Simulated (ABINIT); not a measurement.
## GaP (P6_3mc): Bethe-Salpeter spectra with ABINIT

Wanted: excitons and ε₂ of GaP (P6_3mc), with cost.

Main program and level: ABINIT 10.8.3; LDA and many-body steps on it, plane waves.

**1. Set-up**

The structure is hexagonal, space group P6_3mc (No. 186). Conventional cell: a = 3.842 Å, b = 3.842 Å, c = 6.333 Å, α = 90.00°, β = 90.00°, γ = 120.00°. Ga has 4 P at 2.36 to 2.37 Å nearest. P has 4 Ga at 2.36 to 2.37 Å nearest. Farther neighbours are not listed.

Structure file:

```cif
data_structure
_symmetry_space_group_name_H-M 'P 1'
_symmetry_Int_Tables_number 1
_cell_length_a 3.8417
_cell_length_b 3.8417
_cell_length_c 6.3329
_cell_angle_alpha 90.000
_cell_angle_beta 90.000
_cell_angle_gamma 120.000
_cell_volume 80.94
loop_
_atom_site_label
_atom_site_type_symbol
_atom_site_fract_x
_atom_site_fract_y
_atom_site_fract_z
_atom_site_occupancy
Ga1 Ga 0.66667 0.33333 0.50005 1
Ga2 Ga 0.33333 0.66667 0.00005 1
P3 P 0.66667 0.33333 0.87395 1
P4 P 0.33333 0.66667 0.37395 1
```

The cell and positions are those that the Materials Project relaxed with its own functionals (PBE, PBE+U or r2SCAN), kept fixed. This is not the form that GaP usually takes at ambient conditions.

**2. Empty states on the mesh, 3×3×2 mesh, 106 bands**

This step: ABINIT 10.8.3; DFT, LDA, plane waves, norm-conserving pseudopotentials.

The sums over transitions need many empty states on a uniform mesh; this step solves for them.

run.abi reads:

```
acell 3*1.0 Angstrom
rprim 
  3.841718884622 -0.000000000005 0.000000000000
  -1.920859442307 3.327026148284 0.000000000000
  0.000000000000 0.000000000000 6.332932730000
ntypat 2
znucl 31 15
natom 4
typat 1 1 2 2
xred 
  0.666666666667 0.333333333333 0.500054490000
  0.333333333333 0.666666666667 0.000054490000
  0.666666666667 0.333333333333 0.873945510000
  0.333333333333 0.666666666667 0.373945510000
pp_dirpath "pseudos"
pseudos "Ga.upf, P.upf"
ecut 45
ngkpt 3 3 2
nshiftk 1
shiftk 0 0 0
kptopt 1
chksymbreak 0
iscf -2
irdden 1
istwfk *1
nband 106
nbdbuf 8
tolwfr 1e-09
nstep 60
prtvol 0
indata_prefix "in"
outdata_prefix "out"
tmpdata_prefix "tmp"
```

Command:

```
OMP_NUM_THREADS=1 mpirun -n 4 abinit run.abi > log
```

Numbers of over 12 decimals in the logs are rounded to 6 here.

Output:

```text
.Version 10.8.3 of ABINIT. v10.8.2 released Aug 2026.

 Symmetries : space group P6_3 m c (#186); Bravais hP (primitive hexag.)
[... echo of the input left out ...]
== DATASET  1 ==================================================================
-   mpi_nproc: 4, omp_nthreads: 1 (-1 if OMP is not activated)

--- !DatasetInfo
iteration_state: {dtset: 1, }
dimensions: {natom: 4, nkpt: 6, mband: 106, nsppol: 1, nspinor: 1, nspden: 1, mpw: 7893, }
cutoff_energies: {ecut:  45.0, pawecutdg:  -1.0, }
[...]
1.71675    1.75435    1.75775    1.75775    1.80155    1.80155    1.81827    1.81827
   1.82036    1.82870    1.84942    1.85022    1.85022    1.85163    1.86872    1.89196
   1.89201    1.89482
 prteigrs : prtvol=0 or 1, do not print more k-points.

== END DATASET(S) ==============================================================
================================================================================

 -outvars: echo values of variables after computation  --------
            nband         106
             nkpt           6
          spgroup         186
 [... the other variables as echoed above ...]

 Calculation completed.
```

The job ended after 68 s (4 MPI ranks of Intel Xeon Platinum 8488C (Sapphire Rapids), shared host; peak memory 0.42 GiB).

Numbers from this step:

| Item | Value |
| --- | --- |
| gap | 1.189 eV |
| k of the valence top | 0, 0, 0 |
| k of the conduction bottom | 0, 0, 0 |
| least direct gap | 1.189 eV |
| k points computed | 6 |
| lowest point of the top converged band, above the valence top | 44.49 eV |

On this mesh the gap is 1.189 eV.

The density comes from a self-consistent run that is not shown.

**3. Screening, 3×3×2 mesh, 98 bands, screening to 119.7 eV**

The RPA dielectric matrix is built and inverted for each q.

This step: RPA screening on LDA, plane waves, norm-conserving pseudopotentials.

Edit run.abi of step 2 so:

```diff
@@ -22,10 +22,11 @@
 chksymbreak 0
-iscf -2
-irdden 1
 istwfk *1
-nband 106
-nbdbuf 8
-tolwfr 1e-09
-nstep 60
-prtvol 0
+occopt 1
+irdwfk 1
+optdriver 3
+nband 98
+ecuteps 4.4
+inclvkb 2
+awtr 1
+symchi 1
 indata_prefix "in"
```

Output:

```text
.Version 10.8.3 of ABINIT. v10.8.2 released Aug 2026.

 Symmetries : space group P6_3 m c (#186); Bravais hP (primitive hexag.)
[... echo of the input left out ...]
== DATASET  1 ==================================================================
-   mpi_nproc: 4, omp_nthreads: 1 (-1 if OMP is not activated)

--- !DatasetInfo
iteration_state: {dtset: 1, }
dimensions: {natom: 4, nkpt: 6, mband: 98, nsppol: 1, nspinor: 1, nspden: 1, mpw: 7893, }
cutoff_energies: {ecut:  45.0, pawecutdg:  -1.0, }
[...]
--------------------------------------------------------------------------------
[... chi0 elements left out ...]
 For q-point:  0.000010 0.000020 0.000030
  dielectric constant =  21.5851
  dielectric constant without local fields =  23.6103

  Average fulfillment of the sum rule on Im[epsilon] for q-point    1 :     31.82  [%]
[... wings left out ...]
  q-point number  2        q = ( 0.333333, 0.000000, 0.000000) [r.l.u.]
--------------------------------------------------------------------------------
[... chi0 elements left out ...]
  Average fulfillment of the sum rule on Im[epsilon] for q-point    2 :     34.14  [%]

 [... 4 further q-points ...]
```

Wall time 35 s (4 MPI ranks); peak memory 1 GiB.

This step gave:

* ε∞ with local fields, on this mesh, along the program's q direction: 21.59
* the same without local fields: 23.61
* plasma frequency: 29.76 eV
* plane waves in the screening matrix: 245

Local fields lower ε∞ by 9 %. On a Γ-centred mesh this coarse the value itself is usually too large, while a short band sum pulls it down.

**4. Self-energy, 3×3×2 mesh, 98 bands, screening to 119.7 eV**

The self-energy is evaluated for the states that the input lists, and the levels follow from it, in one-shot runs by the linearised quasiparticle equation.

This step: G0W0 on LDA, plane waves, norm-conserving pseudopotentials.

Edit run.abi of step 3 so:

```diff
@@ -25,8 +25,15 @@
 irdwfk 1
-optdriver 3
+optdriver 4
 nband 98
+gwcalctyp 0
+ecutsigx 45
+symsigma 1
+nkptgw 1
+kptgw 
+  0.0000000000 0.0000000000 0.0000000000
+bdgw 
+  25 28
 ecuteps 4.4
-inclvkb 2
-awtr 1
-symchi 1
+irdscr 1
+ppmodel 1
 indata_prefix "in"
```

Output:

```text
.Version 10.8.3 of ABINIT. v10.8.2 released Aug 2026.

 Symmetries : space group P6_3 m c (#186); Bravais hP (primitive hexag.)
[... echo of the input left out ...]
== DATASET  1 ==================================================================
-   mpi_nproc: 4, omp_nthreads: 1 (-1 if OMP is not activated)

--- !DatasetInfo
iteration_state: {dtset: 1, }
dimensions: {natom: 4, nkpt: 6, mband: 98, nsppol: 1, nspinor: 1, nspden: 1, mpw: 7893, }
cutoff_energies: {ecut:  45.0, pawecutdg:  -1.0, }
[...]
26   5.178 -13.249 -15.208   1.674   0.783  -0.277 -13.472  -0.222   4.956
       27   6.366 -12.238  -7.446  -3.799   0.798  -0.253 -11.445   0.793   7.159
       28   6.783 -13.132  -8.164  -3.839   0.792  -0.263 -12.239   0.893   7.676

== END DATASET(S) ==============================================================
================================================================================

 -outvars: echo values of variables after computation  --------
           etotal      0.0000000000E+00
            nband          98
             nkpt           6
          spgroup         186
 [... the other variables as echoed above ...]

 Calculation completed.
```

Elapsed: 6.6 s, on 4 MPI ranks; peak memory 0.88 GiB.

Numbers from this step:

| Item | Value |
| --- | --- |
| G0W0 gap on the points computed | 2.203 eV |
| starting gap on the mesh | 1.189 eV |
| k of the valence top | 0, 0, 0 |
| k of the conduction bottom | 0, 0, 0 |
| least direct G0W0 gap on the computed points | 2.203 eV |

The gap on the mesh goes from 1.19 eV to 2.20 eV, a correction of +1.01 eV.

The gap opens by 1.014 eV; the next steps shift the empty bands rigidly by 1.014 eV.

**5. Excitons**

Optical absorption needs the electron-hole interaction, solved here in a basis of vertical transitions on the mesh.

This step: Bethe-Salpeter equation on LDA with a scissors shift, plane waves, norm-conserving pseudopotentials.

Edit run.abi of step 4 so:

```diff
@@ -25,15 +25,17 @@
 irdwfk 1
-optdriver 4
-nband 98
-gwcalctyp 0
-ecutsigx 45
-symsigma 1
-nkptgw 1
-kptgw 
-  0.0000000000 0.0000000000 0.0000000000
-bdgw 
-  25 28
-ecuteps 4.4
+optdriver 99
+bs_calctype 1
+mbpt_sciss 1.014 eV
+bs_loband 21
+nband 34
+bs_exchange_term 1
+bs_coulomb_term 11
+bs_coupling 0
+bs_algorithm 1
+bs_freq_mesh 0 8 0.05 eV
+zcut 0.15 eV
+ecuteps 4
+ecutwfn 22.5
+inclvkb 2
 irdscr 1
-ppmodel 1
 indata_prefix "in"
```

Output:

```text
.Version 10.8.3 of ABINIT. v10.8.2 released Aug 2026.

 Symmetries : space group P6_3 m c (#186); Bravais hP (primitive hexag.)
[... echo of the input left out ...]
== DATASET  1 ==================================================================
-   mpi_nproc: 4, omp_nthreads: 1 (-1 if OMP is not activated)

--- !DatasetInfo
iteration_state: {dtset: 1, }
dimensions: {natom: 4, nkpt: 6, mband: 34, nsppol: 1, nspinor: 1, nspden: 1, mpw: 2814, }
cutoff_energies: {ecut:  22.5, pawecutdg:  -1.0, }
electrons: {nelect:   5.20000000E+01, charge:   0.00000000E+00, occopt:   1.00000000E+00, tsmear:   1.00000000E-02, }

 Exciton: Calculation of dielectric properties by solving the Bethe-Salpeter equation
 in frequency domain and reciprocal space on a transitions basis set.
 Based on a program developed by L. Reining, V. Olevano, F. Sottile,
 S. Albrecht, and G. Onida. Incorporated in ABINIT by M. Giantomassi.

.Using double precision arithmetic ; gwpc =  8

[... cell and pseudopotentials left out ...]
--------------------------------------------------------------------------------

 ==== K-mesh for the wavefunctions ====
 Number of points in the irreducible wedge :     6
[... list of points left out ...]
 Together with 12 symmetry operations and time-reversal symmetry
 yields    18 points in the full Brillouin Zone.

 ==== Q-mesh for the screening function ====
 Number of points in the irreducible wedge :     6
[... list of points left out ...]
 Together with 12 symmetry operations and time-reversal symmetry
 yields    18 points in the full Brillouin Zone.

 vcoul_init : cutoff-mode = AUXILIARY_FUNCTION
 q-points for optical limit:   1
     1)      0.000010    0.000020    0.000030
 setmesh: FFT mesh size selected  =    20x   20x   40
          total number of points  =        16000

 ==== Fundamental parameters for the solution of the Bethe-Salpeter equation: ====
 Algorithm: Direct diagonalization.
 Dimension of the v, W matrices,  npweps  = 209
 Cutoff for the wavefunctions,    npwwfn  = 2779
 Number of k-points in the IBZ,   nkibz   = 6
 Highest empty band included,     nband   = 34
 === Spin UP ===
 Number of resonant transitions          864
 Lowest occupied state                   21
 Highest occupied state                  26
 Lowest unoccupied state                 27
 Highest unoccupied state                34
 Minimum frequency [eV]           Emin    =   0.00
 Maximum frequency [eV]           Emax    =   8.00
 Frequency step [eV]              dE      =   0.05
 Lorentzian broadening [eV]       eta     =   0.15
 RPA L0 with KS energies and KS wavefunctions
 Scissors operator energy [eV] =          1.01
 Local fields effects (v term) included
 Excitonic effects (W term) included
 Full W_GG' included
 W is read from an external SCR file
 Resonant-only calculation (Hermitian case)

 Calculating epsilon_Macro(q-->0,w), along the following directions:
 q = (  1.000634  0.000000  0.000000) [r.l.u.]
 q = (  0.000000  1.000634  0.000000) [r.l.u.]
 q = (  0.000000  0.000000  1.904688) [r.l.u.]
 q = (  1.155433 -0.577716  0.000000) [r.l.u.]
 q = ( -0.000000  1.000634  0.000000) [r.l.u.]
 q = (  0.000000  0.000000  1.904688) [r.l.u.]
 Number of electrons calculated from density =   51.3717; Expected =   52.0000
 average of density, n =  0.094046
 r_s =    1.3641
 omega_plasma =   29.5819 [eV]

. Writing resonant excitonic Hamiltonian on file out_BSR; file size=   0.01 [Gb].
 Direct diagonalization of the resonant excitonic Hamiltonian, Matrix size= 864
. Using LAPACK sequential version.
 Excitonic eigenvalues in eV up to n=   32
   2.05206   2.05206   2.30156   2.49398   2.49409   2.67681   3.27083   3.27107
   3.35921   3.35947   3.38168   3.49963   3.49971   3.50512   3.53889   3.54011
   3.55485   3.55615   3.58646   3.58751   3.58804   3.58909   3.76563   3.76569
   4.12753   4.12769   4.20424   4.20701   4.20704   4.21498   4.39517   4.41542

 First excitonic eigenvalue=    2.05 [eV]
 Last  excitonic eigenvalue=   18.10 [eV]

 GW  direct gap       2.20  0.00 [eV]
 EXC direct gap       2.05  0.00 [eV]
 EXC binding energy   0.15  0.00 [eV]

 Excitonic eigenvalues up to the GW energy gap [eV]
  1 (  2.05  0.00)
  2 (  2.05  0.00)

 Macroscopic dielectric function:
 omega [eV] <KS_RPA_nlf>  <GW_RPA_nlf>  <BSE>
   0.0000  22.7084   0.0000  17.0559   0.0000  19.1244   0.0000
   0.0500  22.7169   0.0526  17.0587   0.0165  19.1283   0.0237
   0.1000  22.7426   0.1056  17.0668   0.0330  19.1401   0.0475
   0.1500  22.7857   0.1594  17.0805   0.0496  19.1597   0.0715
   0.2000  22.8464   0.2146  17.0996   0.0664  19.1873   0.0957
   0.2500  22.9252   0.2715  17.1243   0.0833  19.2229   0.1203
   0.3000  23.0229   0.3308  17.1547   0.1005  19.2666   0.1452
   0.3500  23.1401   0.3930  17.1908   0.1180  19.3187   0.1708
   0.4000  23.2779   0.4589  17.2327   0.1359  19.3793   0.1969
   0.4500  23.4375   0.5291  17.2806   0.1541  19.4486   0.2237

 Writing KS-RPA macroscopic dielectric function without local fields to file: out_RPA_NLF_MDF
 Writing GW-RPA macroscopic dielectric function without local fields to file: out_GW_NLF_MDF
 Writing EXC Macroscopic dielectric function to file: out_EXC_MDF

== END DATASET(S) ==============================================================
================================================================================

 -outvars: echo values of variables after computation  --------
           etotal      0.0000000000E+00
            nband          34
             nkpt           6
          spgroup         186
 [... the other variables as echoed above ...]

 Calculation completed.
```

Run time: 31 s. Hardware: 4 MPI ranks; peak memory 0.45 GiB.

This step gave:

- direct gap of the transition levels: 2.203 eV
- transitions in the window: 864
- first strong exciton (over a fiftieth of the strongest listed): 2.494 eV
- lowest state: 2.052 eV
- binding of the lowest state below the direct gap: 0.1509 eV
- Coulomb term of one mesh cell: 0.1671 eV

The binding is 0.90 times the screened Coulomb term of one mesh cell (0.17 eV), so it is not shown settled.

The lowest state lies at 2.052 eV, 0.151 eV under the direct gap.

Lines within 3 meV are set at the lowest of them, and the highest group, which the list may cut short, is left out. Exciton lines, with heights relative to the strongest:

| position (eV) | lines merged | oscillator strength, relative |
| --- | --- | --- |
| 2.052 | 2 | 0.0 |
| 2.302 | 1 | 0.0 |
| 2.494 | 2 | 93 |
| 2.677 | 1 | 45 |
| 3.271 | 2 | 100 |
| 3.359 | 2 | 0.0 |
| 3.382 | 1 | 0.0 |
| 3.500 | 2 | 0.1 |
| 3.505 | 1 | 0.0 |

The ε₂ has structure finer than the step of the table below, so its rows give means over 0.25 eV, whole bins alone (the curve runs from 0 to 7.95 eV). Peaks (eV: height): BSE 2.500: 41.1, 3.250: 39.8, 4.450: 66.8; no electron-hole interaction 2.650: 28.9, 3.650: 27.1, 4.800: 61.1; Kohn-Sham, no shift 1.650: 28.6, 2.650: 27.4, 3.800: 60.5.

Mean over the three Cartesian directions of q; broadening 0.15 eV; transition window only. Limits: finite bands, cutoff and mesh; no spin-orbit coupling; coarse k mesh; exciton not shown settled in the k mesh. The ε₂ by photon energy; means over each step:

| photon energy (eV) | BSE | no electron-hole interaction | Kohn-Sham, no shift |
| --- | --- | --- | --- |
| 0.25 | 0.121 | 0.0836 | 0.274 |
| 0.50 | 0.253 | 0.174 | 0.613 |
| 0.75 | 0.410 | 0.278 | 1.13 |
| 1.00 | 0.614 | 0.408 | 2.17 |
| 1.25 | 0.908 | 0.585 | 5.30 |
| 1.50 | 1.38 | 0.851 | 18.8 |
| 1.75 | 2.28 | 1.31 | 24.7 |
| 2.00 | 4.50 | 2.26 | 11.5 |
| 2.25 | 13.4 | 5.13 | 11.6 |
| 2.50 | 36.1 | 17.9 | 22.7 |
| 2.75 | 25.1 | 25.3 | 21.0 |
| 3.00 | 16.9 | 12.1 | 8.82 |
| 3.25 | 34.2 | 11.2 | 8.97 |
| 3.50 | 23.1 | 22.3 | 20.9 |
| 3.75 | 11.8 | 21.8 | 53.7 |
| 4.00 | 10.8 | 9.16 | 50.3 |
| 4.25 | 28.1 | 8.80 | 33.9 |
| 4.50 | 55.3 | 19.6 | 15.9 |
| 4.75 | 30.6 | 52.7 | 13.0 |
| 5.00 | 28.2 | 50.5 | 16.6 |
| 5.25 | 12.4 | 35.5 | 13.3 |
| 5.50 | 7.76 | 16.5 | 16.9 |
| 5.75 | 9.36 | 12.9 | 11.0 |
| 6.00 | 8.96 | 16.6 | 10.1 |
| 6.25 | 8.71 | 13.4 | 9.96 |
| 6.50 | 10.8 | 16.9 | 5.98 |
| 6.75 | 7.98 | 11.5 | 2.62 |
| 7.00 | 9.86 | 9.97 | 1.50 |
| 7.25 | 7.46 | 10.2 | 1.26 |
| 7.50 | 3.77 | 6.20 | 1.49 |
| 7.75 | 1.70 | 2.77 | 1.77 |

**6. Triplet (no exchange term)**

Edit run.abi of step 5 so:

```diff
@@ -28,5 +28,5 @@
 mbpt_sciss 1.014 eV
-bs_loband 21
-nband 34
-bs_exchange_term 1
+bs_loband 22
+nband 31
+bs_exchange_term 0
 bs_coulomb_term 11
@@ -34,3 +34,3 @@
 bs_algorithm 1
-bs_freq_mesh 0 8 0.05 eV
+bs_freq_mesh 0 6 0.05 eV
 zcut 0.15 eV
```

Output:

```text
.Version 10.8.3 of ABINIT. v10.8.2 released Aug 2026.

 Symmetries : space group P6_3 m c (#186); Bravais hP (primitive hexag.)
[... echo of the input left out ...]
== DATASET  1 ==================================================================
-   mpi_nproc: 4, omp_nthreads: 1 (-1 if OMP is not activated)

--- !DatasetInfo
iteration_state: {dtset: 1, }
dimensions: {natom: 4, nkpt: 6, mband: 31, nsppol: 1, nspinor: 1, nspden: 1, mpw: 2814, }
cutoff_energies: {ecut:  22.5, pawecutdg:  -1.0, }
electrons: {nelect:   5.20000000E+01, charge:   0.00000000E+00, occopt:   1.00000000E+00, tsmear:   1.00000000E-02, }

 Exciton: Calculation of dielectric properties by solving the Bethe-Salpeter equation
 in frequency domain and reciprocal space on a transitions basis set.
 Based on a program developed by L. Reining, V. Olevano, F. Sottile,
 S. Albrecht, and G. Onida. Incorporated in ABINIT by M. Giantomassi.

.Using double precision arithmetic ; gwpc =  8

[... cell and pseudopotentials left out ...]
--------------------------------------------------------------------------------

 ==== K-mesh for the wavefunctions ====
 Number of points in the irreducible wedge :     6
[... list of points left out ...]
 Together with 12 symmetry operations and time-reversal symmetry
 yields    18 points in the full Brillouin Zone.

 ==== Q-mesh for the screening function ====
 Number of points in the irreducible wedge :     6
[... list of points left out ...]
 Together with 12 symmetry operations and time-reversal symmetry
 yields    18 points in the full Brillouin Zone.

 vcoul_init : cutoff-mode = AUXILIARY_FUNCTION
 q-points for optical limit:   1
     1)      0.000010    0.000020    0.000030
 setmesh: FFT mesh size selected  =    20x   20x   40
[...]
q = (  0.000000  0.000000  1.904688) [r.l.u.]
 Number of electrons calculated from density =   51.3717; Expected =   52.0000
 average of density, n =  0.094046
 r_s =    1.3641
 omega_plasma =   29.5819 [eV]

. Writing resonant excitonic Hamiltonian on file out_BSR; file size=   0.00 [Gb].
 Direct diagonalization of the resonant excitonic Hamiltonian, Matrix size= 450
. Using LAPACK sequential version.
 Excitonic eigenvalues in eV up to n=   32
   2.02196   2.02198   2.22398   2.43719   2.43725   2.63392   3.20993   3.21033
   3.27836   3.28011   3.33814   3.49225   3.49233   3.50014   3.50129   3.50514
   3.53691   3.53806   3.58330   3.58488   3.58637   3.58795   3.72919   3.72939
   4.09754   4.09863   4.10604   4.15762   4.19577   4.19580   4.31082   4.31675

 First excitonic eigenvalue=    2.02 [eV]
 Last  excitonic eigenvalue=   13.93 [eV]

 GW  direct gap       2.20  0.00 [eV]
 EXC direct gap       2.02  0.00 [eV]
 EXC binding energy   0.18  0.00 [eV]

 Excitonic eigenvalues up to the GW energy gap [eV]
  1 (  2.02  0.00)
  2 (  2.02  0.00)

 Macroscopic dielectric function:
 omega [eV] <KS_RPA_nlf>  <GW_RPA_nlf>  <BSE>
   0.0000  22.1882   0.0000  16.6060   0.0000  19.4836   0.0000
   0.0500  22.1967   0.0524  16.6087   0.0163  19.4879   0.0260
   0.1000  22.2222   0.1052  16.6168   0.0327  19.5008   0.0522
[...]
0.4000  22.7555   0.4572  16.7814   0.1349  19.7634   0.2164
   0.4500  22.9145   0.5272  16.8290   0.1530  19.8396   0.2461

 Writing KS-RPA macroscopic dielectric function without local fields to file: out_RPA_NLF_MDF
 Writing GW-RPA macroscopic dielectric function without local fields to file: out_GW_NLF_MDF
 Writing EXC Macroscopic dielectric function to file: out_EXC_MDF

== END DATASET(S) ==============================================================
================================================================================

 -outvars: echo values of variables after computation  --------
           etotal      0.0000000000E+00
            nband          31
             nkpt           6
          spgroup         186
 [... the other variables as echoed above ...]

 Calculation completed.
```

Run time: 13 s. Hardware: 4 MPI ranks; peak memory 0.45 GiB.

The lowest triplet lies at 2.022 eV; without spin-orbit coupling triplets are dark, so no spectrum is read.

(Continued in part 2 of 3.)

[Paths, hosts, dates, memory and timing lines, banners, echoed tables and standing remarks are left out of the program output.]

[Logs are printed without paths, hosts, clocks, repeated set-up lines and the standing remarks that a program may print on its own settings, such as how far it seeks lower states.]

[Runs of the session that timed out or met a known fault of the program may be left out.]

[Hosts, paths, dates, database ids (printed as entryN), source tags and the programs' standing remarks are cut or masked in the printed files.]

[G0W0 gaps are taken among the corrected bands and points alone; a level outside them can change the order at an edge.]

[Where the unnamed code stands beside ABINIT at settings called matched, ABINIT's density can come from a denser mesh and the files from another edition; pairs whose starting gaps differed by over 0.03 eV were left out, so agreement reads better than it is.]
